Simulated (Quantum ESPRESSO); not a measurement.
# CrSe2: parallel and opposed starts, part 2 of 3

Aim: find out which collinear order of CrSe2 costs least.

Quantum ESPRESSO 7.5; PBE with U = 3.5 eV on Cr d (ortho-atomic projectors); plane waves with GBRV 1.5 PBE potentials, no spin-orbit coupling.

So far, largest spin moment in the atom's sphere (μB): step 2 (run 1 (ferro +)) 2.99.

### 3. Run 2, typed as antiferro q=(0,1/2,1/2) +−

This order needs a doubled cell of 6 atoms. The wavevector q is in fractions of the reciprocal vectors of the crystal's primitive cell, as the cells of these inputs are built from it; moments change sign between cells as cos(2π q·R).

pw.in reads:

```
&CONTROL
  calculation = 'scf'
  prefix = 'pwscf'
  outdir = './tmp'
  pseudo_dir = './pseudo'
  disk_io = 'nowf'
  tprnfor = .true.
  tstress = .true.
/
&SYSTEM
  ibrav = 0
  nat = 6
  ntyp = 3
  ecutwfc = 40
  ecutrho = 280
  nbnd = 33
  occupations = 'smearing'
  smearing = 'fd'
  degauss = 0.00734986
  nspin = 2
  starting_magnetization(1) = 0.2143
  starting_magnetization(2) = -0.2143
  starting_magnetization(3) = 0
/
&ELECTRONS
  conv_thr = 6d-07
  electron_maxstep = 150
  mixing_beta = 0.5
  mixing_ndim = 12
/
ATOMIC_SPECIES
Cr1    51.9961 cr_pbe_v1.5.uspp.F.UPF
Cr2    51.9961 cr_pbe_v1.5.uspp.F.UPF
Se     78.9710 se_pbe_v1.uspp.F.UPF
CELL_PARAMETERS bohr
   6.6670781185    0.0000000000    0.0000000000
  -6.6670781185   11.5477180391    0.0000000000
  -3.3335390592    5.7738590195   10.9094396808
ATOMIC_POSITIONS crystal
Cr1     0.0000000000    0.0000000000    0.0000000000
Cr2     0.0000000000    0.5000000000    0.0000000000
Se      0.6666666700    0.7902411600    0.7528510100
Se      0.6666666700    0.2902411600    0.7528510100
Se      0.3333333300    0.2097588400    0.2471489900
Se      0.3333333300    0.7097588400    0.2471489900
K_POINTS automatic
8 4 4 0 0 0
HUBBARD {ortho-atomic}
U Cr1-3d 3.5000
U Cr2-3d 3.5000
```

Started as:

```console
$ OMP_NUM_THREADS=1 mpirun -n 2 pw.x -nk 2 -in pw.in > pw.out
```

What it wrote:

```text
[banner, memory and clock lines left out]
Program PWSCF v.7.5 starts

     Message from routine setup:
     using ibrav=0 with symmetry is DISCOURAGED, use correct ibrav instead

     bravais-lattice index     =            0
     lattice parameter (alat)  =       6.6671  a.u.
     unit-cell volume          =     839.9127 (a.u.)^3
     number of atoms/cell      =            6
     number of atomic types    =            3
     number of electrons       =        52.00
     number of Kohn-Sham states=           33
     kinetic-energy cutoff     =      40.0000  Ry
     charge density cutoff     =     280.0000  Ry
     scf convergence threshold =      6.0E-07
     mixing beta               =       0.5000
     number of iterations used =           12  plain     mixing
     Exchange-correlation= SLA  PW   PBE  PBE
                           (   1   4   3   4   0   0   0)
     Hubbard projectors: ortho-atomic
     Hubbard parameters of DFT+U (Dudarev formulation) in eV:
     U(Cr1-3d) =  3.5000
     U(Cr2-3d) =  3.5000

     Internal variables: lda_plus_u =T, lda_plus_u_kind = 0

     Internal variables: orbital_resolved =F, hub_pot_fix =F, apply_U = F

     celldm(1)=   6.667078  celldm(2)=   0.000000  celldm(3)=   0.000000
     celldm(4)=   0.000000  celldm(5)=   0.000000  celldm(6)=   0.000000

     crystal axes: (cart. coord. in units of alat)
               a(1) = (   1.000000   0.000000   0.000000 )
               a(2) = (  -1.000000   1.732051   0.000000 )
               a(3) = (  -0.500000   0.866025   1.636315 )

     reciprocal axes: (cart. coord. in units 2 pi/alat)
               b(1) = (  1.000000  0.577350 -0.000000 )
               b(2) = (  0.000000  0.577350 -0.305565 )
               b(3) = (  0.000000 -0.000000  0.611129 )

     PseudoPot. # 1 for Cr read from file:
     cr_pbe_v1.5.uspp.F.UPF
     Pseudo is Ultrasoft + core correction, Zval = 14.0

     PseudoPot. # 2 for Cr read from file:
     cr_pbe_v1.5.uspp.F.UPF
     Pseudo is Ultrasoft + core correction, Zval = 14.0

     PseudoPot. # 3 for Se read from file:
     se_pbe_v1.uspp.F.UPF
     Pseudo is Ultrasoft + core correction, Zval =  6.0

     atomic species   valence    mass     pseudopotential
     Cr1              14.00    51.99610     Cr( 1.00)
     Cr2              14.00    51.99610     Cr( 1.00)
     Se                6.00    78.97100     Se( 1.00)

     Starting magnetic structure
     atomic species   magnetization
     Cr1             0.214
     Cr2            -0.214
     Se              0.000

      4 Sym. Ops., with inversion, found

   Cartesian axes

     site n.     atom                  positions (alat units)
         1        Cr1    tau(   1) = (   0.0000000   0.0000000   0.0000000  )
         2        Cr2    tau(   2) = (  -0.5000000   0.8660254   0.0000000  )
         3        Se     tau(   3) = (  -0.5000000   2.0207259   1.2319014  )
         4        Se     tau(   4) = (   0.0000000   1.1547005   1.2319014  )
         5        Se     tau(   5) = (  -0.0000000   0.5773503   0.4044136  )
         6        Se     tau(   6) = (  -0.5000000   1.4433757   0.4044136  )

     number of k points=    56  Fermi-Dirac smearing, width (Ry)=  0.0073
                       cart. coord. in units 2pi/alat
        k(    1) = (   0.0000000   0.0000000   0.0000000), wk =   0.0078125
        k(    2) = (   0.0000000   0.0000000   0.1527823), wk =   0.0156250
        k(    3) = (   0.0000000   0.0000000  -0.3055646), wk =   0.0078125
        k(    4) = (   0.0000000   0.1443376  -0.0763912), wk =   0.0156250
        k(    5) = (   0.0000000   0.1443376  -0.3819558), wk =   0.0156250
        [... 51 further k-points ...]

     Dense  grid:    66513 G-vectors     FFT dimensions: (  36,  72,  72)

     Smooth grid:    28705 G-vectors     FFT dimensions: (  27,  54,  54)

     Check: negative core charge=   -0.000002
     Generating pointlists ...
     new r_m :   0.2908 (alat units)  1.9386 (a.u.) for type    1
     new r_m :   0.2908 (alat units)  1.9386 (a.u.) for type    2
     new r_m :   0.2908 (alat units)  1.9386 (a.u.) for type    3

     Initial potential from superposition of free atoms

     starting charge      49.9997, renormalised to      52.0000

     negative rho (up, down):  1.496E-03 1.496E-03

     STARTING HUBBARD OCCUPATIONS:

     =================== HUBBARD OCCUPATIONS ===================
     ------------------------ ATOM    1 ------------------------
     Tr[ns(  1)] (up, down, total) =   3.40000  0.00000  3.40000
     Atomic magnetic moment for atom   1 =   3.40000
     [... lines left out ...]
     ------------------------ ATOM    2 ------------------------
     Tr[ns(  2)] (up, down, total) =   0.00000  3.40000  3.40000
     Atomic magnetic moment for atom   2 =  -3.40000
     [... lines left out ...]
     Number of occupied Hubbard levels =    6.8000

     Atomic wfc used for Hubbard projectors are orthogonalized

     Starting wfcs are   36 randomized atomic wfcs

     Self-consistent Calculation

     iteration #  1     ecut=    40.00 Ry     beta= 0.50
     Davidson diagonalization with overlap
     ethr =  1.00E-02,  avg # of iterations =  4.0

     =================== HUBBARD OCCUPATIONS ===================
     ------------------------ ATOM    1 ------------------------
     Tr[ns(  1)] (up, down, total) =   3.18940  0.46041  3.64981
     Atomic magnetic moment for atom   1 =   2.72899
     [... lines left out ...]
     ------------------------ ATOM    2 ------------------------
     Tr[ns(  2)] (up, down, total) =   0.46035  3.18915  3.64949
     Atomic magnetic moment for atom   2 =  -2.72880
     [... lines left out ...]
     Number of occupied Hubbard levels =    7.2993

     negative rho (up, down):  1.726E-03 1.726E-03

     total energy              =    -524.50632512 Ry
     estimated scf accuracy    <       1.42727373 Ry

     total magnetization       =     0.00 Bohr mag/cell
     absolute magnetization    =     5.89 Bohr mag/cell

     iteration #  2     ecut=    40.00 Ry     beta= 0.50
     Davidson diagonalization with overlap
     ethr =  2.74E-03,  avg # of iterations =  5.1

     negative rho (up, down):  1.417E-03 1.418E-03

     total energy              =    -523.54707919 Ry
     estimated scf accuracy    <      15.80469316 Ry

     total magnetization       =     0.00 Bohr mag/cell
     absolute magnetization    =     4.75 Bohr mag/cell

     [... further iterations left out ...]

     iteration # 11     ecut=    40.00 Ry     beta= 0.50
     Davidson diagonalization with overlap
     ethr =  4.51E-08,  avg # of iterations =  2.4

     negative rho (up, down):  3.435E-03 3.437E-03

     total energy              =    -525.25637993 Ry
     estimated scf accuracy    <       0.00000062 Ry

     total magnetization       =    -0.00 Bohr mag/cell
     absolute magnetization    =     7.15 Bohr mag/cell

     iteration # 12     ecut=    40.00 Ry     beta= 0.50
     Davidson diagonalization with overlap
     ethr =  1.19E-09,  avg # of iterations = 11.7

     negative rho (up, down):  3.434E-03 3.433E-03

     Magnetic moment per site  (integrated on atomic sphere of radius R)
     atom   1 (R=0.291)  charge= 12.1036  magn=  2.9273
     atom   2 (R=0.291)  charge= 12.1027  magn= -2.9267
     atom   3 (R=0.291)  charge=  3.6851  magn=  0.0421
     atom   4 (R=0.291)  charge=  3.6850  magn= -0.0422
     atom   5 (R=0.291)  charge=  3.6851  magn=  0.0421
     atom   6 (R=0.291)  charge=  3.6850  magn= -0.0422

     End of self-consistent calculation

     =================== HUBBARD OCCUPATIONS ===================
     ------------------------ ATOM    1 ------------------------
     Tr[ns(  1)] (up, down, total) =   3.89251  0.61257  4.50508
     Atomic magnetic moment for atom   1 =   3.27993
     [... lines left out ...]
     ------------------------ ATOM    2 ------------------------
     Tr[ns(  2)] (up, down, total) =   0.61242  3.89173  4.50415
     Atomic magnetic moment for atom   2 =  -3.27932
     [... lines left out ...]
     Number of occupied Hubbard levels =    9.0092

     Number of k-points >= 100: set verbosity='high' to print the bands.

     the Fermi energy is     7.5271 ev

!    total energy              =    -525.25638239 Ry
     estimated scf accuracy    <       0.00000056 Ry
     smearing contrib. (-TS)   =      -0.00761160 Ry
     internal energy E=F+TS    =    -525.24877079 Ry

     The total energy is F=E-TS. E is the sum of the following terms:
     one-electron contribution =    -283.21737707 Ry
     hartree contribution      =     160.75199331 Ry
     xc contribution           =    -164.05365054 Ry
     ewald contribution        =    -239.01646782 Ry
     Hubbard energy            =       0.28673132 Ry

     total magnetization       =     0.00 Bohr mag/cell
     absolute magnetization    =     7.15 Bohr mag/cell

     convergence has been achieved in  12 iterations

     negative rho (up, down):  3.434E-03 3.433E-03

     Forces acting on atoms (cartesian axes, Ry/au):

     atom    1 type  1   force =     0.00000000    0.00000000   -0.00000000
     atom    2 type  2   force =     0.00000000    0.00000000    0.00000000
     atom    3 type  3   force =     0.00000000   -0.00296726   -0.02619990
     atom    4 type  3   force =     0.00000000   -0.00304489   -0.02617393
     atom    5 type  3   force =     0.00000000    0.00296726    0.02619990
     atom    6 type  3   force =     0.00000000    0.00304489    0.02617393

     Total force =     0.052718     Total SCF correction =     0.001007

     Computing stress (Cartesian axis) and pressure

     negative rho (up, down):  3.434E-03 3.433E-03
          total   stress  (Ry/bohr**3)                   (kbar)     P=       51.35
   0.00039826  -0.00000000  -0.00000000           58.59       -0.00       -0.00
   0.00000000   0.00029553   0.00002920            0.00       43.47        4.30
  -0.00000000   0.00002920   0.00035335           -0.00        4.30       51.98
```

It took 4.7 min on 2 MPI ranks of Arm Neoverse V2, shared host; peak memory 0.67 GiB.

Spin moment in the atom's sphere by atom:

| atom | spin moment in the atom's sphere (μB) |
| --- | --- |
| Cr1 | 2.93 |
| Cr2 | -2.93 |
| Se3 | 0.04 |
| Se4 | -0.04 |
| Se5 | 0.04 |
| Se6 | -0.04 |

This step gave:

| Item | Value |
| --- | --- |
| smearing term TS | 0.1036 eV |
| pressure | 5.135 GPa |
| magnetization | 0 μB |
| absolute magnetization | 7.146 μB |
| final state | antiferromagnetic |

### 4. Start 3: antiferro q=(0,0,1/2) +−

This order needs a doubled cell of 6 atoms.

Changes to pw.in since step 3:

```diff
@@ -36,13 +36,13 @@
    6.6670781185    0.0000000000    0.0000000000
-  -6.6670781185   11.5477180391    0.0000000000
-  -3.3335390592    5.7738590195   10.9094396808
+  -3.3335390592    5.7738590195    0.0000000000
+   0.0000000000    0.0000000000   21.8188793616
 ATOMIC_POSITIONS crystal
 Cr1     0.0000000000    0.0000000000    0.0000000000
-Cr2     0.0000000000    0.5000000000    0.0000000000
-Se      0.6666666700    0.7902411600    0.7528510100
-Se      0.6666666700    0.2902411600    0.7528510100
-Se      0.3333333300    0.2097588400    0.2471489900
-Se      0.3333333300    0.7097588400    0.2471489900
+Cr2     0.0000000000    0.0000000000    0.5000000000
+Se      0.6666666700    0.3333333300    0.3764255050
+Se      0.6666666700    0.3333333300    0.8764255050
+Se      0.3333333300    0.6666666700    0.1235744950
+Se      0.3333333300    0.6666666700    0.6235744950
 K_POINTS automatic
-8 4 4 0 0 0
+8 8 2 0 0 0
 HUBBARD {ortho-atomic}
```

What it wrote:

```text
     [... lines left out ...]
Program PWSCF v.7.5 starts
     [... lines left out ...]
     number of atoms/cell      =            6
     [... lines left out ...]
     number of electrons       =        52.00
     number of Kohn-Sham states=           33
     kinetic-energy cutoff     =      40.0000  Ry
     charge density cutoff     =     280.0000  Ry
     scf convergence threshold =      6.0E-07
     [... lines left out ...]
     12 Sym. Ops., with inversion, found
     [... lines left out ...]
     number of k points=    20  Fermi-Dirac smearing, width (Ry)=  0.0073
     [... lines left out ...]
     iteration # 12     ecut=    40.00 Ry     beta= 0.50
     [... lines left out ...]
     Magnetic moment per site  (integrated on atomic sphere of radius R)
     atom   1 (R=0.291)  charge= 12.1107  magn=  3.0229
     atom   2 (R=0.291)  charge= 12.1107  magn= -3.0232
     atom   3 (R=0.291)  charge=  3.6853  magn=  0.2441
     atom   4 (R=0.291)  charge=  3.6853  magn= -0.2439
     atom   5 (R=0.291)  charge=  3.6853  magn= -0.2439
     atom   6 (R=0.291)  charge=  3.6853  magn=  0.2441
     [... lines left out ...]
     Tr[ns(  1)] (up, down, total) =   3.94587  0.56290  4.50877
     [... lines left out ...]
     Tr[ns(  2)] (up, down, total) =   0.56274  3.94608  4.50881
     [... lines left out ...]
     the Fermi energy is     7.5663 ev
!    total energy              =    -525.26914899 Ry
     estimated scf accuracy    <       0.00000034 Ry
     smearing contrib. (-TS)   =      -0.00589919 Ry
     [... lines left out ...]
     total magnetization       =     0.00 Bohr mag/cell
     absolute magnetization    =     8.12 Bohr mag/cell
     convergence has been achieved in  12 iterations
     [... lines left out ...]
     Total force =     0.045195     Total SCF correction =     0.000419
     [... lines left out ...]
          total   stress  (Ry/bohr**3)                   (kbar)     P=       55.79
     [... lines left out ...]
```

The job ended after 90 s (2 MPI ranks; peak memory 0.51 GiB).

Spin moment in the atom's sphere by atom:

| atom | spin moment in the atom's sphere (μB) |
| --- | --- |
| Cr1 | 3.02 |
| Cr2 | -3.02 |
| Se3 | 0.24 |
| Se4 | -0.24 |
| Se5 | -0.24 |
| Se6 | 0.24 |

Read from the output:

```yaml
smearing_term_ts: 0.08026 eV
pressure: 5.579 GPa
magnetization: 0 μB
absolute_magnetization: 8.12 μB
final_state: antiferromagnetic
```

(Continued in part 3 of 3.)

[Logs and program files are shortened in this print: banners, set-up blocks, solver, clock and traceback lines can be left out without a mark of their own.]

[Logs are printed without paths, hosts, clocks, repeated set-up lines and the standing remarks that a program may print on its own settings, such as how far it seeks lower states.]

[Hosts, paths, dates, database ids (printed as entryN), source tags and the programs' standing remarks are cut or masked in the printed files.]

[Where a cell is said to come from a database of computed structures, the database is the Materials Project.]
